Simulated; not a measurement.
# Collinear magnetic orders of GdBr

Does GdBr prefer parallel or opposed moments?

Method: PBEsol with U = 6 eV on Gd f; plane-wave spin-polarised DFT, collinear, default PAW files, self-consistent single point.

Most raw output is cut from this account.

## 1. The structure

The structure is trigonal, space group P-3m1 (No. 164). The conventional cell has a = 3.864 Å, b = 3.864 Å, c = 10.073 Å, α = 90.00°, β = 90.00°, γ = 120.00°. Gd has 3 Br at 2.95 Å nearest. Nearest to Br lie 3 Gd at 2.95 Å. Farther neighbours and most contacts between anions are not listed.

Coordinates:

```cif
data_structure
_symmetry_space_group_name_H-M 'P-3m1'
_symmetry_Int_Tables_number 164
_cell_length_a 3.8642
_cell_length_b 3.8642
_cell_length_c 10.0733
_cell_angle_alpha 90.000
_cell_angle_beta 90.000
_cell_angle_gamma 120.000
_cell_volume 130.26
loop_
_atom_site_label
_atom_site_type_symbol
_atom_site_symmetry_multiplicity
_atom_site_Wyckoff_symbol
_atom_site_fract_x
_atom_site_fract_y
_atom_site_fract_z
_atom_site_occupancy
Gd1 Gd 2 d 0.66667 0.33333 0.85941 1
Br1 Br 2 d 0.66667 0.33333 0.33187 1
```

## 2. Run 1 (ferro ++)

A self-consistent run from these starting moments shows which magnetic state they lead to.

All moments start parallel, the simplest order.

The input, input.yaml:

```yaml
crystal:
  lattice:
    - [3.8642057013, 0.0, 0.0]
    - [-1.9321028506, 3.3465003027, 0.0]
    - [0.0, 0.0, 10.07333812]
  atoms:
    - { symbol: Gd, position: [0.66666667, 0.33333333, 0.85941043], spin: 7.0 }
    - { symbol: Gd, position: [0.33333333, 0.66666667, 0.14058957], spin: 7.0 }
    - { symbol: Br, position: [0.66666667, 0.33333333, 0.33186512] }
    - { symbol: Br, position: [0.33333333, 0.66666667, 0.66813488] }
magnetization:
  spin_polarized: true
kpoints:
  mp_grid: { grid: [8, 8, 4] }
hamiltonian:
  xc: pbesol
  hubbard: { sites: [{ species: Gd, l: f, u_eff: 6.0 }] }
scf:
  occupations: { method: fermi_dirac, width: 0.05 }
  lower_state_search: "off"
checkpoint:
  write: ground.run
  compress: false
  write_wavefunctions: false
  write_every: 100000
```

On the command line:

```console
$ dft run input.yaml --threads 2 --pin off --max-ram 5120MiB --backend cpu --events-out ev --progress --plain --runs-dir out
```

It took 31 s on 2 threads of Arm Neoverse V2, shared host; peak memory 0.6 GiB.

Site moment by atom:

| atom | site moment (μB) |
| --- | --- |
| Gd1 | 7.34 |
| Gd2 | 7.34 |
| Br3 | 0.00 |
| Br4 | 0.00 |

The run ends ferromagnetic, with moments up to 7.34 μB.

## 3. Run 2 (antiferro +−)

Now an order with opposed moments, at the same cutoff and smearing.

input.yaml: that of step 2 with these lines changed.

```diff
@@ -7,3 +7,3 @@
     - { symbol: Gd, position: [0.66666667, 0.33333333, 0.85941043], spin: 7.0 }
-    - { symbol: Gd, position: [0.33333333, 0.66666667, 0.14058957], spin: 7.0 }
+    - { symbol: Gd, position: [0.33333333, 0.66666667, 0.14058957], spin: -7.0 }
     - { symbol: Br, position: [0.66666667, 0.33333333, 0.33186512] }
```

The job ended after 42 s (2 threads; peak memory 0.59 GiB; 82 s of CPU time).

Site moment by atom:

| atom | site moment (μB) |
| --- | --- |
| Gd1 | 7.28 |
| Gd2 | -7.28 |
| Br3 | 0.01 |
| Br4 | -0.01 |

The run ends antiferromagnetic, with moments up to 7.28 μB, 38.1 meV an atom above the first run in free energy.

## 4. Run 3 (antiferro q=(0,1/2,0) +−+−)

Wavevectors q are in fractions of the reciprocal vectors of the first cell as typed.

This order needs a doubled cell of 8 atoms.

input.yaml, the sections that differ from step 3:

```yaml
crystal:
  lattice:
    - [3.8642057013, 0.0, 0.0]
    - [-3.8642057012, 6.6930006054, 0.0]
    - [0.0, 0.0, 10.07333812]
  atoms:
    - { symbol: Gd, position: [0.66666667, 0.166666665, 0.85941043], spin: 7.0 }
    - { symbol: Gd, position: [0.66666667, 0.666666665, 0.85941043], spin: -7.0 }
    - { symbol: Gd, position: [0.33333333, 0.333333335, 0.14058957], spin: 7.0 }
    - { symbol: Gd, position: [0.33333333, 0.833333335, 0.14058957], spin: -7.0 }
    - { symbol: Br, position: [0.66666667, 0.166666665, 0.33186512] }
    - { symbol: Br, position: [0.66666667, 0.666666665, 0.33186512] }
    - { symbol: Br, position: [0.33333333, 0.333333335, 0.66813488] }
    - { symbol: Br, position: [0.33333333, 0.833333335, 0.66813488] }
kpoints:
  mp_grid: { grid: [8, 4, 4] }
# magnetization, hamiltonian, scf, checkpoint: as in step 3
```

Wall time 72 s (2 threads); peak memory 1.6 GiB; 2.3 min of CPU time.

Site moment by atom:

| atom | site moment (μB) |
| --- | --- |
| Gd1 | 7.25 |
| Gd2 | -7.25 |
| Gd3 | 7.25 |
| Gd4 | -7.25 |
| Br5 | 0.00 |
| Br6 | 0.00 |
| Br7 | 0.00 |
| Br8 | 0.00 |

The run ends antiferromagnetic, with moments up to 7.25 μB, 37.1 meV an atom above the first run in free energy.

## 5. Start 4: antiferro q=(0,1/2,0) +−−+

The density is converged from the given moments; the state reached depends on that start.

The cell is doubled to 8 atoms to hold this order.

input.yaml: that of step 4 with these lines changed.

```diff
@@ -8,4 +8,4 @@
     - { symbol: Gd, position: [0.66666667, 0.666666665, 0.85941043], spin: -7.0 }
-    - { symbol: Gd, position: [0.33333333, 0.333333335, 0.14058957], spin: 7.0 }
-    - { symbol: Gd, position: [0.33333333, 0.833333335, 0.14058957], spin: -7.0 }
+    - { symbol: Gd, position: [0.33333333, 0.333333335, 0.14058957], spin: -7.0 }
+    - { symbol: Gd, position: [0.33333333, 0.833333335, 0.14058957], spin: 7.0 }
     - { symbol: Br, position: [0.66666667, 0.166666665, 0.33186512] }
```

Elapsed: 68 s, on 2 threads; peak memory 1.6 GiB; 2.3 min of CPU time.

The run ends antiferromagnetic, with moments up to 7.15 μB, 71.5 meV an atom above the first run in free energy.

## 6. The states side by side

Lowest of the starts tried; no proof of the ground state. Ranking, by row:

| typed order | final state | order kept | energy over the lowest (meV an atom) | energy (meV a magnetic atom) | largest moment (μB) | net moment (μB a cell) | atoms |
| --- | --- | --- | --- | --- | --- | --- | --- |
| ferro ++ | ferromagnetic | yes | 0 | 0 | 7.343 | 15.89 | 4 |
| antiferro q=(0,1/2,0) +-+- | antiferromagnetic | yes | 37.07 | 74.14 | 7.255 | 0 | 8 |
| antiferro +- | antiferromagnetic | yes | 38.1 | 76.2 | 7.276 | 0 | 4 |
| antiferro q=(0,1/2,0) +--+ | antiferromagnetic | yes | 71.51 | 143 | 7.148 | 0 | 8 |

## 7. Check by the couplings

Couplings from a run on the lowest state (constrained moments), the nearest shells, then any above a tenth of the largest J:

| pair | distance (Å) | mean J (meV) | range within the shell (meV) |
| --- | --- | --- | --- |
| Gd–Gd | 3.61 | 5.04 | 0 |
| Gd–Gd | 3.86 | 7.24 | 0 |
| Gd–Gd | 5.29 | -3.24 | 0 |
| Gd–Gd | 6.55 | -0.238 | 0 |
| Gd–Gd | 6.69 | -0.316 | 0 |
| Gd–Gd | 7.58 | 8.0e-5 | 0 |
| Gd–Gd | 7.73 | -1.08 | 0 |
| Gd–Gd | 8.51 | -2.2e-4 | 0 |

With E = −Σ J e·e over ordered pairs, summed pair by pair out to 11.51 Å, the orders cost (meV a magnetic atom):

| typed order | self-consistent | from the couplings |
| --- | --- | --- |
| ferro ++ | 0.0 | 0.0 |
| antiferro q=(0,1/2,0) +-+- | 74.1 | 47.0 |
| antiferro +- | 76.2 | 14.2 |
| antiferro q=(0,1/2,0) +--+ | 143.0 | 76.9 |

## 8. What came out

```
lowest state found                : ferromagnetic (typed ferro ++)
largest site moment in that state : 7.34 μB
net moment a cell in that state   : 15.9 μB
next state                        : antiferromagnetic, 74.1 meV a magnetic atom higher
```

In words: Of the runs that finished, the ferromagnetic state from the start «ferro ++» lies lowest, with moments up to 7.34 μB, 74 meV a magnetic atom below the next, an antiferromagnetic state. The moments on Gd change by no more than 3 % between the orders, so they keep their size. The couplings rank the orders otherwise than the self-consistent runs; why was not tested.

Caveats: Only free energies at a smearing of 0.05 eV are compared; with states at the Fermi level the differences shift at zero width. Only 4 distinct end states were reached, which is no proof of the ground state: further patterns and wavevectors are not in the ranking. The cell is a computed entry of a database, at its computed volume; whether it is the phase that this substance takes at low temperature was not checked, so the results belong to this structure alone. The program's own search for lower states was off in the run that this rests on. The 4f shell is half filled, so it carries no orbital moment to first order.

[Logs and program files are shortened in this print: banners, set-up blocks, solver, clock and traceback lines can be left out without a mark of their own.]

[Logs are printed without paths, hosts, clocks, repeated set-up lines and the standing remarks that a program may print on its own settings, such as how far it seeks lower states.]

[Hosts, paths, dates, database ids (printed as entryN), source tags and the programs' standing remarks are cut or masked in the printed files.]

[Where a cell is said to come from a database of computed structures, the database is the Materials Project.]
